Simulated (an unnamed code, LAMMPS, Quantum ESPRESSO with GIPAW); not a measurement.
# 29Si and 17O NMR of a model of silicate glass, part 3 of 3

LAMMPS, the unnamed code and Quantum ESPRESSO with GIPAW; PBE.

So far. Step 3 (Electric field gradients): The largest coupling is 6.8 MHz, on O32 (bridging Si-O-Si).

## 5. GIPAW: job nmr

Level of this step: DFT, PBE, plane-wave PAW (pslibrary 1.0.0 recipes), scalar-relativistic, GIPAW shieldings (Quantum ESPRESSO with GIPAW).

A weak, long-wave magnetic field induces currents, and the field that they make at each nucleus is its shielding.

Input file nmr.in:

```
&inputgipaw
  job = 'nmr'
  prefix = 'x'
  tmp_dir = './tmp/'
  restart_mode = 'from_scratch'
  verbosity = 'low'
  q_gipaw = 0.01
  spline_ps = .true.
  conv_threshold = 1.0d-12
  use_nmr_macroscopic_shape = .false.
  pawproj(1) = .true.
  pawproj(2) = .true.
  pawproj(3) = .true.
/
```

On the command line:

```
$ mpirun -np 4 gipaw.x -in nmr.in > nmr.out
```

The program printed:

```text
[banner, memory and clock lines left out]
[a note of our patched build left out]

     Parallelizing q-star over 1 images

     IMPORTANT: XC functional enforced from input :
     Exchange-correlation= PBE
                           (   1   4   3   4   0   0   0)
     Any further DFT definition will be discarded
     Please, verify this is what you really want

     Check: negative core charge=   -0.000003
[...]
projs nearly linearly dependent: l=0  n1,n2= 1, 2  s=  0.99170024
[...]
alpha_pv=     76.6309 eV

     spline_ps is .false., expect some extrapolation errors

     q-space interpolation up to    60.00 Rydberg

     GIPAW job: nmr
     NMR macroscopic correction: no
[...]
Computing the magnetic susceptibility     isolve=0    ethr=  0.1000E-11
     Starting from scratch
     k-point #    1 of     4      pool #  1
[...]
End of magnetic susceptibility calculation

     f-sum rule (1st term):
          -184.7296          0.0145          0.0048
             0.0143       -184.7086         -0.0110
             0.0052         -0.0113       -184.6954

     f-sum rule (2nd term):
            -4.5396         -0.0141         -0.0046
            -0.0139         -4.5411          0.0099
            -0.0048          0.0098         -4.5517

     f-sum rule (should be  -189.2843):
          -189.2692          0.0004          0.0001
             0.0004       -189.2497         -0.0010
             0.0004         -0.0014       -189.2471

[... susceptibilities left out ...]
     Contributions to the NMR chemical shifts: -------------------------------

     Macroscopic shape contribution in ppm:                    0.00
             0.0000          0.0000          0.0000
             0.0000          0.0000          0.0000
             0.0000          0.0000          0.0000

     Core contribution in ppm:

     Atom  1  Si  pos: (  0.531345  0.714714  0.041845)  core sigma:         837.79
     Atom  2  Si  pos: (  0.519552  0.781700  0.445657)  core sigma:         837.79
     Atom  3  Si  pos: (  0.291031  0.277290  0.314131)  core sigma:         837.79
     Atom  4  Si  pos: (  0.916855  0.771104  0.948668)  core sigma:         837.79
     Atom  5  Si  pos: (  0.804443  0.508102  0.479802)  core sigma:         837.79
     Atom  6  Si  pos: (  0.431291  0.325762  0.908349)  core sigma:         837.79
     Atom  7  Si  pos: (  0.569019  0.209101  0.571024)  core sigma:         837.79
     Atom  8  Si  pos: (  0.990891  0.438046  0.154275)  core sigma:         837.79
     Atom  9  Ca  pos: (  0.171260  0.032113  0.067034)  core sigma:        1265.05
     Atom 10  Ca  pos: (  0.223086  0.626807  0.740769)  core sigma:        1265.05
     Atom 11  Ca  pos: ( -0.020440  0.287845  0.745259)  core sigma:        1265.05
     Atom 12  Ca  pos: (  0.062418  0.831986  0.440787)  core sigma:        1265.05
     Atom 13  O   pos: (  0.521352  0.508408  0.001061)  core sigma:         271.07
     Atom 14  O   pos: (  0.428320  0.320052  0.464930)  core sigma:         271.07
     Atom 15  O   pos: (  0.751936  0.311270  0.545424)  core sigma:         271.07
     Atom 16  O   pos: (  0.549867  0.213579  0.777735)  core sigma:         271.07
     Atom 17  O   pos: (  0.330378  0.753260  0.511906)  core sigma:         271.07
[...]
Atom 32  O   pos: (  0.584722  0.016091  0.502956)  core sigma:         271.07

     Bare contribution in ppm:

     Atom  1  Si  pos: (  0.531345  0.714714  0.041845)  bare sigma:         -26.41
[...]
Atom  2  Si  pos: (  0.519552  0.781700  0.445657)  bare sigma:         -25.90
[...]
Atom  3  Si  pos: (  0.291031  0.277290  0.314131)  bare sigma:         -26.78
[...]
Atom  4  Si  pos: (  0.916855  0.771104  0.948668)  bare sigma:         -27.29
[...]
Atom  5  Si  pos: (  0.804443  0.508102  0.479802)  bare sigma:         -26.84
[...]
Atom  8  Si  pos: (  0.990891  0.438046  0.154275)  Total sigma:         409.97
[...]
Si      8    anisotropy:     62.98    eta:    0.5967
[...]
Atom  9  Ca  pos: (  0.171260  0.032113  0.067034)  Total sigma:        1017.87
[...]
Ca      9    anisotropy:     79.85    eta:    0.7818
[...]
Atom 10  Ca  pos: (  0.223086  0.626807  0.740769)  Total sigma:        1031.24
[...]
Ca     10    anisotropy:     79.98    eta:    0.7311
[...]
Atom 11  Ca  pos: ( -0.020440  0.287845  0.745259)  Total sigma:        1078.27
[...]
Ca     11    anisotropy:    141.59    eta:    0.4882
[...]
Atom 12  Ca  pos: (  0.062418  0.831986  0.440787)  Total sigma:        1099.39
[...]
Ca     12    anisotropy:     92.30    eta:    0.8433
[...]
Atom 13  O   pos: (  0.521352  0.508408  0.001061)  Total sigma:         196.62
[...]
O      13    anisotropy:     81.97    eta:    0.1283
[...]
Atom 14  O   pos: (  0.428320  0.320052  0.464930)  Total sigma:         192.74
[...]
O      14    anisotropy:     65.49    eta:    0.2784
[...]
Atom 15  O   pos: (  0.751936  0.311270  0.545424)  Total sigma:         175.51
[...]
O      15    anisotropy:     45.27    eta:    0.0722
[...]
Atom 16  O   pos: (  0.549867  0.213579  0.777735)  Total sigma:         188.90
[...]
O      16    anisotropy:     65.27    eta:    0.2099
[...]
Atom 17  O   pos: (  0.330378  0.753260  0.511906)  Total sigma:         111.36
[...]
O      17    anisotropy:    -94.90    eta:    0.7062
[...]
Atom 18  O   pos: (  0.654375  0.641887  0.523984)  Total sigma:         199.14
[...]
O      18    anisotropy:     75.26    eta:    0.1434
[...]
Atom 19  O   pos: (  0.977493  0.551315  0.577998)  Total sigma:         119.70
[...]
O      19    anisotropy:     42.93    eta:    0.8013
[...]
Atom 20  O   pos: (  0.714713  0.772818  0.915058)  Total sigma:         205.84
[...]
O      20    anisotropy:     79.15    eta:    0.0495
[...]
Atom 21  O   pos: (  0.833538  0.494959  0.276439)  Total sigma:         183.67
[...]
O      21    anisotropy:     53.25    eta:    0.1409
[...]
Atom 22  O   pos: (  0.172150  0.441397  0.258296)  Total sigma:         178.55
[...]
O      22    anisotropy:     45.45    eta:    0.4448
[...]
Atom 23  O   pos: (  0.373912  0.794134  0.909486)  Total sigma:         103.70
[...]
O      23    anisotropy:    -61.42    eta:    0.5855
[...]
Atom 24  O   pos: (  0.176712  0.117489  0.362156)  Total sigma:         113.38
[...]
O      24    anisotropy:    100.94    eta:    0.5405
[...]
Atom 25  O   pos: (  0.252862  0.346125  0.812274)  Total sigma:          99.52
[...]
O      25    anisotropy:    -85.50    eta:    0.5038
[...]
Atom 26  O   pos: (  0.987257  0.567178  0.943540)  Total sigma:         163.55
[...]
O      26    anisotropy:     23.35    eta:    0.3006
[...]
Atom 27  O   pos: (  0.967112  0.257256  0.067647)  Total sigma:          80.05
[...]
O      27    anisotropy:     86.87    eta:    0.9182
[...]
Atom 28  O   pos: (  0.977335  0.839305  0.179060)  Total sigma:          77.52
[...]
O      28    anisotropy:     86.89    eta:    0.4921
[...]
Atom 29  O   pos: (  0.398178  0.227582  0.136069)  Total sigma:         171.29
[...]
O      29    anisotropy:     25.63    eta:    0.4276
[...]
Atom 30  O   pos: (  1.020444  0.870596  0.797106)  Total sigma:         137.52
[...]
O      30    anisotropy:    -47.67    eta:    0.4262
[...]
Atom 31  O   pos: (  0.532691  0.760145  0.242266)  Total sigma:         205.75
[...]
O      31    anisotropy:     90.07    eta:    0.0881
[...]
Atom 32  O   pos: (  0.584722  0.016091  0.502956)  Total sigma:         209.07
[...]
O      32    anisotropy:     93.98    eta:    0.1426
[...]
```

This build of gipaw.x prints that it isn't audited and that its numbers are no references by themselves.

The f-sum rule, a check on cutoff and mesh, is missed by at most 0.037 electrons on its diagonal, or 0.001 an atom.

## 6. Sites, surroundings and shifts

To read the numbers as a spectroscopist would, each atom is sorted by its first and second neighbours.

To turn shieldings into shifts, lines fitted to measured solids are used. 29Si: δ = (307.6 − σ) / 1.246, zero at TMS, fitted to 11 measured sites in Al2Si2O5(OH)4, Al2SiO5, BaSiO3, Li2Si2O5, LiAlSi2O6, Mg3Si4O10(OH)2, Na2Si2O5, SiO2 and SrLi2SiO4 and others, with a scatter of 1.4 ppm (standard error over the points kept). Those crystals were relaxed in atoms and cell by the unnamed code on the PAW set used for this model (soft_1). The σ that goes into the line is σ_iso plus the shape term of a spherical sample, 7.5 ppm here. No line is used for 43Ca: fewer than four measured compounds were at hand. The silicon line rests on four-coordinate oxides alone.

The shieldings hold no macroscopic shape term. Neighbours count within bond cut-offs, each next neighbour once, also across a shared edge; Qn counts bridges to any network cation, and angles are those at anions between two network cations; modifiers count anions within a fixed reach (Li 2.6, Na and Ca 3.0, Sr 3.2, Ba 3.4, K 3.45 Å to O), and bonds to H stay out of an anion's mean; (×n) marks like atoms. Qn is a tetrahedron with n bridging anions; a number in brackets is a coordination number. C_Q is for 17O and 43Ca.

```
atom       surroundings    further  mean bond (Å)  bridge angle (°)  σ_iso (ppm)  span (ppm)  δ_iso (ppm)  C_Q (MHz)   η_Q
 Si1                 Q3  next 3 Si          1.631               157        432.3        84.1       -106.1          -     -
 Si2                 Q3  next 3 Si          1.640               157        435.2        80.1       -108.4          -     -
 Si3                 Q3  next 3 Si          1.652               130        413.7        83.0        -91.2          -     -
 Si4                 Q2  next 2 Si          1.651               134        410.6        75.6        -88.7          -     -
 Si5                 Q3  next 3 Si          1.642               138        418.8        78.1        -95.3          -     -
 Si6                 Q3  next 3 Si          1.641               140        422.0        39.0        -97.8          -     -
 Si7                 Q4  next 4 Si          1.647               139        425.2        36.8       -100.4          -     -
 Si8                 Q3  next 3 Si          1.649               128        410.0        75.5        -88.2          -     -
 Ca9              Ca[6]          -          2.354                 -         1018         101            -      -4.98  0.69
Ca10              Ca[6]          -          2.366                 -         1031          99            -       3.69  0.81
Ca11              Ca[5]          -          2.378                 -         1078         165            -       6.05  0.94
Ca12              Ca[5]          -          2.442                 -         1099         118            -      -4.64  0.48
 O13   bridging Si-O-Si          -          1.648               155        196.6        85.5            -      -6.37  0.08
 O14   bridging Si-O-Si          -          1.649               135        192.7        71.6            -      -6.24  0.27
 O15   bridging Si-O-Si  near 1 Ca          1.683               134        175.5        46.4            -      -5.44  0.58
 O16   bridging Si-O-Si          -          1.650               133        188.9        69.8            -      -6.05  0.34
 O17  non-bridging Si-O  near 2 Ca          1.603                 -        111.4       117.2            -      -3.97  0.20
 O18   bridging Si-O-Si          -          1.644               145        199.1        78.9            -      -6.31  0.17
 O19  non-bridging Si-O  near 3 Ca          1.612                 -        119.7        54.4            -      -3.19  1.00
 O20   bridging Si-O-Si          -          1.628               142        205.8        80.5            -      -5.96  0.25
 O21   bridging Si-O-Si          -          1.635               135        183.7        55.8            -      -5.58  0.25
 O22   bridging Si-O-Si          -          1.670               124        178.6        52.2            -      -5.89  0.40
 O23  non-bridging Si-O  near 2 Ca          1.598                 -        103.7        73.4            -      -3.03  0.11
 O24  non-bridging Si-O  near 2 Ca          1.602                 -        113.4       119.1            -      -3.22  0.77
 O25  non-bridging Si-O  near 2 Ca          1.613                 -         99.5        99.9            -      -3.39  0.74
 O26   bridging Si-O-Si  near 2 Ca          1.695               126        163.5        25.7            -      -4.86  0.45
 O27  non-bridging Si-O  near 2 Ca          1.598                 -         80.0       113.5            -      -3.21  0.25
 O28  non-bridging Si-O  near 2 Ca          1.620                 -         77.5       101.1            -      -3.50  0.35
 O29   bridging Si-O-Si  near 1 Ca          1.680               132        171.3        29.3            -      -5.76  0.19
 O30  non-bridging Si-O  near 3 Ca          1.653                 -        137.5        54.4            -      -3.65  0.27
 O31   bridging Si-O-Si          -          1.625               172        205.8        92.7            -      -6.71  0.10
 O32   bridging Si-O-Si          -          1.651               153        209.1        98.5            -      -6.76  0.21
```

Gathered by surroundings (P_Q = |C_Q| (1 + η²/3)^½):

```
nucleus       surroundings  atoms  scale  mean (ppm)      range (ppm)  mean P_Q (MHz)
   29Si                 Q2      1  δ_iso       -88.7                -               -
   29Si                 Q3      6  δ_iso       -97.8  -108.4 to -88.2               -
   29Si                 Q4      1  δ_iso      -100.4                -               -
    17O  non-bridging Si-O      8  σ_iso       105.3    77.5 to 137.5            3.55
    17O   bridging Si-O-Si     12  σ_iso       189.2   163.5 to 209.1            6.08
   43Ca              Ca[6]      2  σ_iso        1025     1018 to 1031            4.72
   43Ca              Ca[5]      2  σ_iso        1089     1078 to 1099            5.84
```

Simulated spectrum: 29Si MAS at 15 kHz, 20 T (169.3 MHz), lines broadened by 2 ppm; rigid lattice, with dipolar and J couplings left out.

(δ (ppm), intensity): (13.2, 0.00), (6.7, 0.00), (0.2, 0.00), (-6.3, 0.00), (-12.9, 0.00), (-19.4, 0.01), (-25.9, 0.00), (-32.4, 0.00), (-38.9, 0.00), (-44.9, 0.00), (-51.4, 0.00), (-58.0, 0.00), (-64.5, 0.00), (-71.0, 0.00), (-77.5, 0.00), (-84.0, 0.01), (-88.5, 1.00), (-90.5, 0.50), (-91.0, 0.56), (-95.5, 0.54), (-97.1, 0.47), (-97.6, 0.56), (-100.6, 0.54), (-103.1, 0.04), (-106.1, 0.56), (-108.6, 0.53), (-109.6, 0.24), (-116.1, 0.00), (-122.6, 0.00), (-129.1, 0.00), (-135.6, 0.00), (-142.2, 0.00), (-148.7, 0.00), (-155.2, 0.00), (-161.2, 0.00), (-167.7, 0.00), (-174.2, 0.00), (-180.7, 0.00), (-187.3, 0.00), (-193.8, 0.00), (-200.3, 0.00), (-206.8, 0.00), (-212.8, 0.00)

Well-separated maxima, weaker and overlapping ones left out (ppm: height): -88.5: 1.00, -91.0: 0.56, -95.5: 0.54, -97.6: 0.56, -100.6: 0.54, -106.1: 0.56, -108.6: 0.53. Spinning sidebands lie 89 ppm apart.

## 7. What the settings change

One setting is changed on the same model to see how far the values hang on it.

Mean and r.m.s. change of σ_iso (ppm) by element against the run above.

```
                   run  Si mean  Si r.m.s.  O mean  O r.m.s.  Ca mean  Ca r.m.s.
one k-point, (¼, ¼, ¼)     +0.7        1.6    -0.7       3.7     +1.8        2.5
```

## 8. Beside measured glasses

The compositions differ from the model's, so these are comparisons of like units and no test of the model as a whole.

```
nucleus  unit  quantity  model, mean  atoms    measured                            in                                                                                                                                                                                       source
   29Si    Q2     δ_iso    -88.7 ppm      1     -83 ppm       CaO–SiO2−(P2O5) glasses  “Local structures of mesoporous bioactive glasses and their surface alterations in vitro: inferences from solid-state nuclear magnetic resonance” (2012; pmc:3270387), quoting earlier work
   29Si    Q3     δ_iso    -97.8 ppm      6     -90 ppm       CaO–SiO2−(P2O5) glasses  “Local structures of mesoporous bioactive glasses and their surface alterations in vitro: inferences from solid-state nuclear magnetic resonance” (2012; pmc:3270387), quoting earlier work
   29Si    Q4     δ_iso   -100.4 ppm      1  -102.9 ppm  70 SiO2–8 MgO–10 CaO–12 Na2O                                                                  “Vibrational disorder and densification-induced homogenization of local elasticity in silicate glasses” (2021; pmc:8712522)
```

## 9. Results

| Item | Value |
| --- | --- |
| non-bridging anions per network cation | 1.00 |
| 29Si in Q2 | 1 atom, mean δ_iso -88.7 ppm |
| 29Si in Q3 | 6 atoms, mean δ_iso -97.8 ppm |
| 29Si in Q4 | 1 atom, mean δ_iso -100.4 ppm |
| 17O, non-bridging Si-O | 8 atoms, mean σ_iso 105.3 ppm, mean P_Q 3.55 MHz |
| 17O, bridging Si-O-Si | 12 atoms, mean σ_iso 189.2 ppm, mean P_Q 6.08 MHz |
| 43Ca, Ca with 6 neighbours | 2 atoms, mean σ_iso 1025 ppm, mean P_Q 4.72 MHz |
| 43Ca, Ca with 5 neighbours | 2 atoms, mean σ_iso 1089 ppm, mean P_Q 5.84 MHz |

The 32 atoms fall into 7 classes of surroundings; 29Si covers δ_iso -108.4 to -88.2 ppm over Q2, Q3 and Q4. The mean 29Si shift doesn't fall clearly at every step from Q2 to Q4 here (-9.2 and -2.6 ppm per bridge), as the usual order would have it; the classes hold few atoms. Non-bridging oxygens have smaller couplings than bridging ones (mean P_Q 3.6 against 6.1 MHz), as their bonds to the modifiers are more ionic. Over the 6 sites of class Q3, δ_iso falls with the mean bridging angle, by 0.64 ppm for each degree (correlation -0.99; few points, so a rough guide). Over the 12 sites of class bridging Si-O-Si, σ_iso rises with the mean bridging angle, by 0.83 ppm for each degree (correlation +0.78). The cell grew by 5.0 % in volume. With one k-point, (¼, ¼, ¼) the shieldings of O move most, by 3.7 ppm r.m.s. Of the shifts compared, 29Si in Q3 lies farthest from the measured value, by 7.8 ppm, and 29Si in Q4 nearest, by 2.5 ppm. The shares of structural units belong to this one small cell, cooled at 10 K/ps, and are not those of a real glass; strain and the lack of motion tend to raise C_Q of tetrahedral and modifier sites. In tests on four oxide crystals this set-up gave field gradients 4 to 9 % above those of a second PAW code at oxygen, and 6 % below at Al in corundum. Semilocal functionals place the empty d states of Ca too low, which deshields neighbouring O and F too much. The k mesh (2×2×2, shifted) is coarse and was not converged for this cell.

[Banner, clock, file and message-heading lines were taken out of the pw.x and gipaw.x logs.]

[Logs are printed without paths, hosts, clocks, repeated set-up lines and the standing remarks that a program may print on its own settings, such as how far it seeks lower states.]

[Hosts, paths, dates, database ids (printed as entryN), source tags and the programs' standing remarks are cut or masked in the printed files.]

[Where a shifted k mesh is named, it is that of the shielding runs; field gradients and relaxations by the unnamed code can have run on the unshifted mesh.]

[This study's Quantum ESPRESSO runs used a patched development version (8.0dev).]
